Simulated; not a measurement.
## Optical response of a layer of PbSeS (model structure)

A sheet has no bulk dielectric constant, so the results for PbSeS (model structure) are given per area. The structure is a model built here, which may or may not match a known phase.

Calculated with an electronic-structure code; DFT, PBE, plane-wave PAW, default files, scalar-relativistic, independent-particle optical response without local fields.

## (1) Set-up

The cell holds 3 atoms: 1 Pb, 1 Se and 1 S. Its edges and angles: a = 3.825 Å, b = 3.825 Å, c = 29.976 Å, α = 90.0°, β = 90.0°, γ = 120.0°. All Sn replaced by Pb in a single layer of SnSeS. Vacuum lies along c. The height across the vacuum is the one that the program set for its solve, not the one typed.

## (2) Relaxation

The structure was built or cut out here, so it is relaxed before any spectrum is computed.

This step: DFT, PBE, plane-wave PAW, default files, scalar-relativistic, relaxation.

input.yaml reads:

```yaml
crystal:
  lattice:
    - [3.82528314, 0.0, 0.0]
    - [-1.91264158, 3.31279238, 0.0]
    - [0.0, 0.0, 19.0352208]
  atoms:
    - { symbol: Pb, position: [0.33333333, 0.66666667, 0.49609936] }
    - { symbol: Se, position: [0.0, 0.0, 0.58110632] }
    - { symbol: S, position: [0.66666667, 0.33333333, 0.41889368] }
  periodic: [true, true, false]
kpoints:
  mp_grid: { grid: [8, 8, 1] }
scf:
  occupations: { method: fermi_dirac, width: 0.05 }
hamiltonian:
  xc: pbe
  pseudopotentials: { kind: paw }
output:
  forces: true
  stress: true
relax:
  f_tol: 0.02
  max_steps: 50
  cell: {}
```

The run is started by

```bash
$ dft run input.yaml --threads 4 --pin off --max-ram 8192MiB --backend cpu --events-out ev --progress --plain --runs-dir out
```

Numbers of over 12 decimals in the logs are rounded to 6 here.

The program printed:

```text
Warning: crystal.periodic: the lattice vector that does not repeat stood 0.000° off the slab's normal, 19.035 Å along it as the deck builds it. The run solves the slab on a vector along the normal, 29.976 Å long, with every atom where it was (on the deck's vector they left 15.95 Å outside them, and the widest stretch free of ions among them is 1.62 Å). A fractional position that the run reports is one of the run's ce [...]
crystal.periodic: the lattice vector that does not repeat stood 0.000° off the slab's normal, 19.035 Å along it as the deck builds it. The run solves the slab on a vector along the normal, 29.976 Å long, with every atom where it was (on the deck's vector they left 15.95 Å outside them, and the widest stretch free of ions among them is 1.62 Å). A fractional position that the run reports is one of the run's cell, which [...]
Engine: dft, x86_64-unknown-linux-gnu
Pseudopotentials: kind: paw
Pseudopotential: Pb, paw, valence charge 14, recommended cutoff 420 eV (normal), Pb.paw
Pseudopotential: Se, paw, valence charge 16, recommended cutoff 420 eV (normal), Se.paw
Pseudopotential: S, paw, valence charge 6, recommended cutoff 420 eV (normal), S.paw
Functional definition: PBE
  parameter kappa = 0.804
  parameter beta = 0.066725
  exchange = pbe_x(kappa = kappa, mu = beta*pi^2/3)
  correlation = pbe_c(beta = beta)
Crystal: 3 atoms, lattice volume = 379.861 Å³
Basis set: ecut = 420 eV, 7421 PW (Γ), exchange–correlation on 54×54×432 points (8 copies of the dense FFT grid, shifted against one another)
Bands: 22, of which v1, the nominal top of the filled ones, is band 18 counted from 1 (17 counted from 0)
Symmetry: 6 space group operations
Space group: P3m1 (ITA 156), of the structure as read, at distance tolerance 7.2e-5 Å
k-points: 10 of 64 (time reversal used)
Non-local potential: Pb, projectors of the file, l = 0: 2, l = 1: 2, l = 2: 2, l = 3: 2
Non-local potential: Se, projectors of the file, l = 0: 2, l = 1: 2, l = 2: 3, l = 3: 1
Non-local potential: S, projectors of the file, l = 0: 2, l = 1: 2, l = 2: 2
PAW form: soft (Blöchl's): semilocal exchange-correlation on the pseudo side does not see the compensation charge
PAW one-centre angular grid: Pb, 590 points (default); XC on 64 Gauss nodes
PAW one-centre angular grid: Se, 590 points (default); XC on 64 Gauss nodes
PAW one-centre angular grid: S, 110 points (default); XC on 64 Gauss nodes
Initial density: superposition of atomic densities (neutral atoms: chi_scale 0, normalization atom), corrected by the library's trained network
Initial wavefunctions: pseudopotential atomic-orbital guess
Functional: x = pbe(κ = 0.804, μ = 0.219515), c = pbe(β = 0.066725)
SCF iter   1: F=—  HF=-18277.360196 eV  |F-HF|=—  |Δ(HF+E_count)|=         —  Δρ=1.83e-3  dr2=1.19e-1  ethr=1.77e-3  ⟨swp⟩=14.0  Hψ=1790  notcnv=0
preconditioner: auto → none  [insulator: Δε(μ)=0.482 eV  Ē_g=13.751 eV  σ=0.050 eV  W_gap=0.98  n_scr=16 (ndim 8)  ℏωp=9.7 eV  f_vac=0.774  D(μ)=0.05/eV (n_scr^D=0)  ε∞_Penn≈1.5]
SCF iter   2: F=—  HF=-18277.560913 eV  |F-HF|=—  |Δ(HF+E_count)|=   2.01e-1  Δρ=7.32e-3  dr2=2.53e0  ethr=3.31e-4  ⟨swp⟩=5.2  Hψ=582  notcnv=0  recentre
preconditioner: auto → LDOS  [metal: Δε(μ)=0.029 eV  Ē_g=13.821 eV  σ=0.050 eV  W_gap=0.14  n_scr=16 (ndim 8)  ℏωp=9.7 eV  f_vac=0.773  D(μ)=1.18/eV (n_scr^D=6)  β→1.0]
SCF iter   3: F=—  HF=-18277.351191 eV  |F-HF|=—  |Δ(HF+E_count)|=   2.10e-1  Δρ=8.05e-4  dr2=1.38e-2  ethr=3.31e-4  ⟨swp⟩=5.3  Hψ=600  notcnv=0
SCF iter   4: F=—  HF=-18277.351286 eV  |F-HF|=—  |Δ(HF+E_count)|=   9.47e-5  Δρ=3.07e-4  dr2=1.09e-3  ethr=3.84e-5  ⟨swp⟩=2.4  Hψ=424  notcnv=0
SCF iter   5: F=—  HF=-18277.351179 eV  |F-HF|=—  |Δ(HF+E_count)|=   1.07e-4  Δρ=1.24e-4  dr2=5.48e-5  ethr=3.02e-6  ⟨swp⟩=2.7  Hψ=352  notcnv=0
SCF iter   6: F=—  HF=-18277.351168 eV  |F-HF|=—  |Δ(HF+E_count)|=   1.10e-5  Δρ=8.50e-5  dr2=4.66e-5  ethr=1.52e-7  ⟨swp⟩=3.1  Hψ=513  notcnv=0
SCF iter   7: F=—  HF=-18277.351145 eV  |F-HF|=—  |Δ(HF+E_count)|=   2.23e-5  Δρ=1.17e-5  dr2=5.92e-7  ethr=1.29e-7  ⟨swp⟩=2.1  Hψ=415  notcnv=0
SCF iter   8: F=—  HF=-18277.351145 eV  |F-HF|=—  |Δ(HF+E_count)|=   4.54e-7  Δρ=4.56e-6  dr2=1.09e-7  ethr=2.78e-10  ⟨swp⟩=9.2  Hψ=1251  notcnv=0
SCF iter   9: F=-18277.351145 eV  HF=-18277.351145 eV  |F-HF|=1.54e-8  |Δ(HF+E_count)|=   1.60e-8  Δρ=1.53e-6  dr2=1.02e-8  ethr=2.78e-10  ⟨swp⟩=5.0  Hψ=799  notcnv=0
SCF 1 converged in 9 iterations: F = -18277.351145 eV  dr2 = 1.02e-8
  greatest PAW one-centre occupation: 1.000 electrons in one spin orbital (limit 2), on the Se atom at site 1 (counted from 0), in its partial waves of l = 2
relax step   1: F+E_penalty+E_count = -18277.35114501 eV  Δ(F+E_penalty+E_count) = +0.000e0 eV  max|allowed force component| = 9.377e-1 eV/Å  Δτ_max = 0.0000 Å  P = +3.543 N/m  Ω = 379.861 Å³  fix = [c, alpha, beta]  reactions: c +0.000 N/m  (9 SCF iters, dr2 threshold 1.00e-7 eV, accepted)
Crystal: 3 atoms, lattice volume = 387.869 Å³
Basis set: ecut = 420 eV, 7661 PW (Γ), exchange–correlation on 54×54×432 points (8 copies of the dense FFT grid, shifted against one another)
Initial density: handed on by an earlier stage of this run
Initial wavefunctions: those handed on with the density
iter 1 solved again at ethr=1.72e-4 eV; its pass at ethr=3.10e-3 eV (dr2=6.18e-2 eV) is discarded
SCF iter   1: F=—  HF=-18277.415530 eV  |F-HF|=—  |Δ(HF+E_count)|=         —  Δρ=3.78e-3  dr2=6.14e-2  ethr=1.72e-4  ⟨swp⟩=2.1  Hψ=1795  notcnv=0
preconditioner: auto → LDOS  [metal: Δε(μ)=0.090 eV  Ē_g=13.124 eV  σ=0.050 eV  W_gap=0.42  n_scr=16 (ndim 8)  ℏωp=9.6 eV  f_vac=0.761  D(μ)=1.49/eV (n_scr^D=6)  β→1.0]
SCF iter   2: F=—  HF=-18277.405010 eV  |F-HF|=—  |Δ(HF+E_count)|=   1.05e-2  Δρ=1.58e-3  dr2=1.44e-2  ethr=1.71e-4  ⟨swp⟩=4.2  Hψ=514  notcnv=0
SCF iter   3: F=—  HF=-18277.402138 eV  |F-HF|=—  |Δ(HF+E_count)|=   2.87e-3  Δρ=5.10e-4  dr2=3.67e-3  ethr=4.01e-5  ⟨swp⟩=3.5  Hψ=539  notcnv=0
SCF iter   4: F=—  HF=-18277.401564 eV  |F-HF|=—  |Δ(HF+E_count)|=   5.75e-4  Δρ=1.55e-4  dr2=1.59e-4  ethr=1.02e-5  ⟨swp⟩=2.4  Hψ=298  notcnv=0
SCF iter   5: F=—  HF=-18277.401632 eV  |F-HF|=—  |Δ(HF+E_count)|=   6.87e-5  Δρ=6.95e-5  dr2=2.89e-5  ethr=4.42e-7  ⟨swp⟩=3.1  Hψ=448  notcnv=0
SCF iter   6: F=—  HF=-18277.401629 eV  |F-HF|=—  |Δ(HF+E_count)|=   2.79e-6  Δρ=1.84e-5  dr2=1.13e-6  ethr=8.04e-8  ⟨swp⟩=2.8  Hψ=400  notcnv=0
SCF iter   7: F=-18277.401631 eV  HF=-18277.401631 eV  |F-HF|=1.38e-7  |Δ(HF+E_count)|=   1.91e-6  Δρ=6.71e-6  dr2=2.81e-7  ethr=8.33e-10  ⟨swp⟩=7.5  Hψ=1081  notcnv=0
SCF 2 converged in 7 iterations: F = -18277.401631 eV  dr2 = 2.81e-7
relax step   2: F+E_penalty+E_count = -18277.40163124 eV  Δ(F+E_penalty+E_count) = -5.049e-2 eV  max|allowed force component| = 6.549e-1 eV/Å  Δτ_max = 0.1956 Å  P = -0.061 N/m  Ω = 387.869 Å³  energy of the carried Pulay correction = -1.399e-4 eV  fix = [c, alpha, beta]  reactions: c -0.000 N/m  (7 SCF iters, dr2 threshold 3.00e-7 eV, accepted)
Crystal: 3 atoms, lattice volume = 397.211 Å³
Basis set: ecut = 420 eV, 7853 PW (Γ), exchange–correlation on 54×54×432 points (8 copies of the dense FFT grid, shifted against one another)
iter 1 solved again at ethr=8.66e-5 eV; its pass at ethr=3.10e-3 eV (dr2=3.12e-2 eV) is discarded
SCF iter   1: F=—  HF=-18277.479457 eV  |F-HF|=—  |Δ(HF+E_count)|=         —  Δρ=1.97e-3  dr2=3.15e-2  ethr=8.66e-5  ⟨swp⟩=2.4  Hψ=1837  notcnv=0
preconditioner: auto → LDOS  [insulator: Δε(μ)=0.158 eV  Ē_g=13.308 eV  σ=0.050 eV  W_gap=0.65  n_scr=16 (ndim 8)  ℏωp=9.5 eV  f_vac=0.768  D(μ)=0.69/eV (n_scr^D=4)  ε∞_Penn≈1.5  β→1.0]
SCF iter   2: F=—  HF=-18277.476531 eV  |F-HF|=—  |Δ(HF+E_count)|=   2.93e-3  Δρ=9.93e-4  dr2=2.52e-2  ethr=8.66e-5  ⟨swp⟩=3.3  Hψ=406  notcnv=0
SCF iter   3: F=—  HF=-18277.473760 eV  |F-HF|=—  |Δ(HF+E_count)|=   2.77e-3  Δρ=3.22e-4  dr2=2.12e-3  ethr=7.00e-5  ⟨swp⟩=2.1  Hψ=305  notcnv=0
SCF iter   4: F=—  HF=-18277.473616 eV  |F-HF|=—  |Δ(HF+E_count)|=   1.44e-4  Δρ=6.92e-5  dr2=3.24e-5  ethr=5.89e-6  ⟨swp⟩=2.8  Hψ=329  notcnv=0
SCF iter   5: F=—  HF=-18277.473684 eV  |F-HF|=—  |Δ(HF+E_count)|=   6.76e-5  Δρ=1.84e-5  dr2=1.49e-6  ethr=8.99e-8  ⟨swp⟩=3.4  Hψ=471  notcnv=0
SCF iter   6: F=-18277.473685 eV  HF=-18277.473685 eV  |F-HF|=1.45e-7  |Δ(HF+E_count)|=   8.50e-7  Δρ=4.36e-6  dr2=6.56e-8  ethr=8.33e-10  ⟨swp⟩=6.9  Hψ=1058  notcnv=0
SCF 3 converged in 6 iterations: F = -18277.473685 eV  dr2 = 6.56e-8
relax step   3: F+E_penalty+E_count = -18277.47368495 eV  Δ(F+E_penalty+E_count) = -7.205e-2 eV  max|allowed force component| = 1.796e-1 eV/Å  Δτ_max = 0.1007 Å  P = +0.101 N/m  Ω = 397.211 Å³  energy of the carried Pulay correction = -2.994e-4 eV  fix = [c, alpha, beta]  reactions: c +0.000 N/m  (6 SCF iters, dr2 threshold 3.00e-7 eV, accepted)
[...]
relax step   4: F+E_penalty+E_count = -18277.47752212 eV  Δ(F+E_penalty+E_count) = -3.837e-3 eV  max|allowed force component| = 4.345e-2 eV/Å  Δτ_max = 0.0305 Å  P = +0.112 N/m  Ω = 400.333 Å³  energy of the carried Pulay correction = -3.519e-4 eV  fix = [c, alpha, beta]  reactions: c +0.000 N/m  (5 SCF iters, dr2 threshold 3.00e-7 eV, accepted)
[...]
relax step   5: F+E_penalty+E_count = -18277.47770924 eV  Δ(F+E_penalty+E_count) = -1.871e-4 eV  max|allowed force component| = 4.211e-3 eV/Å  Δτ_max = 0.0030 Å  P = -0.008 N/m  Ω = 401.270 Å³  energy of the carried Pulay correction = -3.675e-4 eV  fix = [c, alpha, beta]  reactions: c -0.000 N/m  (4 SCF iters, dr2 threshold 1.18e-7 eV, accepted)
Initial wavefunctions: pseudopotential atomic-orbital guess (no wavefunctions were taken with the density)
iter 1 solved again at ethr=3.20e-7 eV; its pass at ethr=3.10e-3 eV (dr2=1.15e-4 eV) is discarded
SCF iter   1: F=—  HF=-18277.468397 eV  |F-HF|=—  |Δ(HF+E_count)|=         —  Δρ=2.31e-4  dr2=6.00e-6  ethr=3.20e-7  ⟨swp⟩=6.1  Hψ=2576  notcnv=0
preconditioner: auto → LDOS  [insulator: Δε(μ)=0.243 eV  Ē_g=13.338 eV  σ=0.050 eV  W_gap=0.83  n_scr=16 (ndim 8)  ℏωp=9.5 eV  f_vac=0.769  D(μ)=0.37/eV (n_scr^D=2)  ε∞_Penn≈1.5  β→1.0]
SCF iter   2: F=—  HF=-18277.477995 eV  |F-HF|=—  |Δ(HF+E_count)|=   9.60e-3  Δρ=1.02e-5  dr2=1.53e-6  ethr=1.67e-8  ⟨swp⟩=3.7  Hψ=496  notcnv=0
SCF iter   3: F=—  HF=-18277.478019 eV  |F-HF|=—  |Δ(HF+E_count)|=   2.44e-5  Δρ=6.51e-6  dr2=1.80e-7  ethr=4.26e-9  ⟨swp⟩=2.9  Hψ=442  notcnv=0
SCF iter   4: F=—  HF=-18277.478043 eV  |F-HF|=—  |Δ(HF+E_count)|=   2.33e-5  Δρ=2.51e-6  dr2=5.76e-8  ethr=5.00e-10  ⟨swp⟩=3.1  Hψ=479  notcnv=0
SCF iter   5: F=—  HF=-18277.478044 eV  |F-HF|=—  |Δ(HF+E_count)|=   1.00e-6  Δρ=5.19e-7  dr2=2.07e-9  ethr=1.60e-10  ⟨swp⟩=3.9  Hψ=509  notcnv=0
SCF iter   6: F=—  HF=-18277.478044 eV  |F-HF|=—  |Δ(HF+E_count)|=   4.30e-8  Δρ=1.41e-7  dr2=1.29e-10  ethr=5.75e-12  ⟨swp⟩=3.0  Hψ=436  notcnv=0
SCF iter   7: F=-18277.478044 eV  HF=-18277.478044 eV  |F-HF|=7.68e-9  |Δ(HF+E_count)|=   4.32e-8  Δρ=4.06e-8  dr2=5.20e-12  ethr=1.00e-12  ⟨swp⟩=10.0  Hψ=1378  notcnv=0
SCF 6 converged in 7 iterations: F = -18277.478044 eV  dr2 = 5.20e-12
relax step   6: F+E_penalty+E_count = -18277.47804385 eV  Δ(F+E_penalty+E_count) = -3.346e-4 eV  max|allowed force component| = 4.252e-3 eV/Å  Δτ_max = 0.0000 Å  P = -0.009 N/m  Ω = 401.270 Å³  fix = [c, alpha, beta]  reactions: c -0.000 N/m  stress off target by 9.24e-3 N/m on what of the cell is left free  SCF on the basis re-selected at this cell (its energy is not comparable with the rows above)  (7 SCF iters)
basis re-selected at this cell: Δ(F+E_penalty+E_count) = -3.346e-4 eV, ΔP = -0.001 N/m vs the last step (what re-selecting the basis moved, of the pressure what is left beyond the Pulay correction that the steps carried, after the strain that the cell walked since its last selection, with what the two solves' SCF thresholds leave and, on support functions, any second-order correction that the steps lacked; it is no m [...]
SCF converged after 7 iterations
Free energy (F): -18277.478044 eV
Harris-Foulkes:  -18277.478044 eV  (|F-HF|=7.68e-9)
Internal energy: -18277.474201 eV  (E = F + TS)
E sigma→0 (E₀):  -18277.476122 eV
Entropy (-TS):   -0.003843 eV (-1.281 meV/atom)
Fermi energy:    -6.110426 eV
--- Per-component energies (eV) ---
  E_band       = -932.404551
  E_kinetic    = 512.620576
  E_local      = -56460.483379  (includes V_loc(G=0)·N_el)
  E_nonlocal   = -214.603830
  E_hartree    = 27837.027604
  E_xc         = -418.004148
  E_vxc        = -313.050184  (∫ρ·V_xc dr)
  E_paw        = -12923.586498  (= ΣΔE_a)
  E_vpaw       = -130.942581  (= ΣTr[D̂ρ^β])
  E_aug_tail   = -0.000512  (compensation charges beyond the density's cutoff)
  E_ewald      = 23389.555986
  E_smearing   = -0.003843  (= −TS)
  E_closure    = -0.000000  (closes the sum)
  Σ components = -18277.478044   (vs F -18277.478044, Δ=0.00e0)
--- Forces (eV/Å), atoms counted from 1 ---
  atom   1  Pb    -0.00000000     0.00000000     0.00425164
  atom   2  Se     0.00000000     0.00000000    -0.00171670
  atom   3  S     -0.00000000     0.00000000    -0.00253478
  max |Σ_I F_I| component: 1.59e-7 eV/Å
--- 2D stress c σ (N/m, compression-positive) ---
       -0.009241       0.000000       0.000000
        0.000000      -0.009241      -0.000000
        0.000000      -0.000000      -0.000000
  P = ½ c Tr σ = -0.0092 N/m
--- Relaxed structure (5 steps of the walk, 5 accepted, 1 SCFs on fresh bases) ---
  F+E_penalty+E_count = -18277.47804385 eV   max|allowed force component| = 4.252e-3 eV/Å   (the final SCF, on the basis selected at the relaxed cell)
  cell:  # Å, volume = 401.2696 Å³
    - [3.931602, 5.933969530853863e-9, 0]
    - [-1.965801, 3.404867, 0]
    - [0, 0, 29.975507]
  atoms:
    - { symbol: Pb, position: [0.333333, 0.666667, 0.314835] }
    - { symbol: Se, position: [0, 0, 0.371281] }
    - { symbol: S, position: [0.666667, 0.333333, 0.263945] }
```

It took 4.7 s on 4 threads of AMD EPYC 9R45, shared host; peak memory 0.72 GiB; 17 s of CPU time.

With the open boundary the program solves in a cell lengthened to 30.0 Å along the normal; volumes below are of that cell.

The steps of the relaxation:

```tsv
step	energy less that of the first step (eV)	largest force component (eV/Å)	volume (Å³)
1	0.0000	0.9377	379.86
2	-0.0505	0.6549	387.87
3	-0.1225	0.1796	397.21
4	-0.1264	0.0434	400.33
5	-0.1266	0.0042	401.27
6*	-0.1269	0.0043	401.27
```

Relaxation steps marked * repeat the geometry before them on a plane-wave basis chosen anew for their cell, so energy and pressure can jump there.

Forces are held to the 6 operations that the run works with; a distortion that breaks them can't arise in this run.

```tsv
cell as run	before	after	change
a (Å)	3.825	3.932	+2.8 %
b (Å)	3.825	3.932	+2.8 %
```

The atoms that moved most (Å, along periodic axes as changes of fractional coordinates times the final cell, across vacuum about the mean position):

```tsv
atom	dx	dy	dz	length
Se2	0.000	0.000	0.068	0.068
S3	0.000	0.000	-0.062	0.062
Pb1	0.000	0.000	-0.006	0.006
```

The relaxed structure:

```xyz
3
Lattice="3.9316 0.0000 0.0000 -1.9658 3.4049 0.0000 0.0000 0.0000 29.9755" Properties=species:S:1:pos:R:3
Pb    0.0000    2.2699    9.4373
Se    0.0000    0.0000   11.1293
S     1.9658    1.1350    7.9119
```

The relaxation ends with a largest force component of 0.0043 eV/Å.

## (3) Ground state and bands

The self-consistent density comes first; it also tells whether there is a gap, which decides the occupations and the need for a Drude term.

This step: DFT, PBE, plane-wave PAW, default files, scalar-relativistic, ground state.

input.yaml reads:

```yaml
crystal:
  lattice:
    - [3.9316017518, 5.9e-09, 0.0]
    - [-1.965800881, 3.4048669917, 0.0]
    - [0.0, 0.0, 29.9755068379]
  atoms:
    - { symbol: Pb, position: [0.3333333333, 0.6666666667, 0.3148353737] }
    - { symbol: Se, position: [0.0, 0.0, 0.3712810994] }
    - { symbol: S, position: [0.6666666667, 0.3333333333, 0.2639452493] }
  periodic: [true, true, false]
kpoints:
  mp_grid: { grid: [8, 8, 1] }
  band_path:
    path:
      - [0.0, 0.0, 0.0]
      - [0.5, 0.0, 0.0]
      - [0.33333333, 0.33333333, 0.0]
      - [0.0, 0.0, 0.0]
    npoints: 20
scf:
  occupations: { method: fermi_dirac, width: 0.05 }
  n_extra_bands: 7
hamiltonian:
  xc: pbe
  pseudopotentials: { kind: paw }
output:
  forces: true
  stress: true
  populations: true
  write_bands: true
```

The program printed:

```text
[...]
Crystal: 3 atoms, lattice volume = 401.270 Å³
Basis set: ecut = 420 eV, 7937 PW (Γ), exchange–correlation on 54×54×432 points (8 copies of the dense FFT grid, shifted against one another)
Bands: 25, of which v1, the nominal top of the filled ones, is band 18 counted from 1 (17 counted from 0)
Symmetry: 6 space group operations
[...]
k-points: 10 of 64 (time reversal used)
[...]
SCF iter   1: F=—  HF=-18277.492662 eV  |F-HF|=—  |Δ(HF+E_count)|=         —  Δρ=2.25e-3  dr2=2.11e-1  ethr=1.77e-3  ⟨swp⟩=12.6  Hψ=1920  notcnv=0  defer=7
[...]
SCF iter   7: F=-18277.478044 eV  HF=-18277.478044 eV  |F-HF|=4.83e-8  |Δ(HF+E_count)|=   8.26e-8  Δρ=2.91e-6  dr2=8.68e-8  ethr=2.78e-10  ⟨swp⟩=18.3  Hψ=1732  notcnv=0
SCF 1 converged in 7 iterations: F = -18277.478044 eV  dr2 = 8.68e-8
[...]
NSCF: frozen V_eff on 61 k-points
SCF converged after 7 iterations
Free energy (F): -18277.478044 eV
[...]
Internal energy: -18277.474200 eV  (E = F + TS)
E sigma→0 (E₀):  -18277.476122 eV
Entropy (-TS):   -0.003844 eV (-1.281 meV/atom)
Fermi energy:    -6.110523 eV
[...]
--- Forces (eV/Å), atoms counted from 1 ---
  atom   1  Pb     0.00000000     0.00000000     0.00431368
  atom   2  Se     0.00000000     0.00000000    -0.00175000
  atom   3  S     -0.00000000    -0.00000000    -0.00254531
  max |Σ_I F_I| component: 1.84e-5 eV/Å
--- 2D stress c σ (N/m, compression-positive) ---
       -0.009286       0.000000       0.000000
        0.000000      -0.009286       0.000000
        0.000000       0.000000       0.000000
  P = ½ c Tr σ = -0.0093 N/m
--- Band table (eV; the first three rows and the last of 10) ---
  k-point 0: bands = [... 14 lower, -7.0669, -7.0669, -6.2458, -6.2458, -5.5645, -3.0960, -1.4261, -1.4261, ... 3 higher]
  k-point 1: bands = [... 14 lower, -7.3073, -7.2547, -6.9407, -6.2860, -5.0939, -2.4612, -1.6458, -1.1560, ... 3 higher]
  k-point 2: bands = [... 14 lower, -7.9014, -7.7909, -7.0241, -6.4004, -5.2016, -2.2311, -0.8381, -0.7068, ... 3 higher]
  k-point 9: bands = [... 14 lower, -9.3080, -8.8377, -7.1002, -6.8787, -5.2560, -1.0981, -1.0431, -0.0470, ... 3 higher]
  the weakly bound empty levels are not read free of the cell's end (no_gap_told)
--- Löwdin populations: 3 sites ---
  site symbol       q [e]
     0     Pb     13.3449
     1     Se     16.2329
     2      S      6.2993
  spilling = 0.003414 (of n_electrons = 36.000000)
```

Elapsed: 2.7 s, on 4 threads; peak memory 0.89 GiB; 10 s of CPU time.

Reading the cycles: dr2 is the Hartree energy of the density residual (eV), the measure of convergence; HF is the Harris–Foulkes estimate of the energy, which meets the free energy F at convergence.

Numbers from this step:

- free energy: -18277.4780 eV
- Fermi energy: -6.111 eV
- gap by band count: 0.2426 eV
- electrons: 36
- symmetry operations: 6
- gap on the path: 0.2426 eV
- least direct gap on the path: 0.5623 eV

There is a gap, 0.24 eV on the path, so no carriers' term is needed.

(Part 1 of 2 ends here.)

[Logs are printed without paths, hosts, clocks, repeated set-up lines and the standing remarks that a program may print on its own settings, such as how far it seeks lower states.]

[Hosts, paths, dates, database ids (printed as entryN), source tags and the programs' standing remarks are cut or masked in the printed files.]
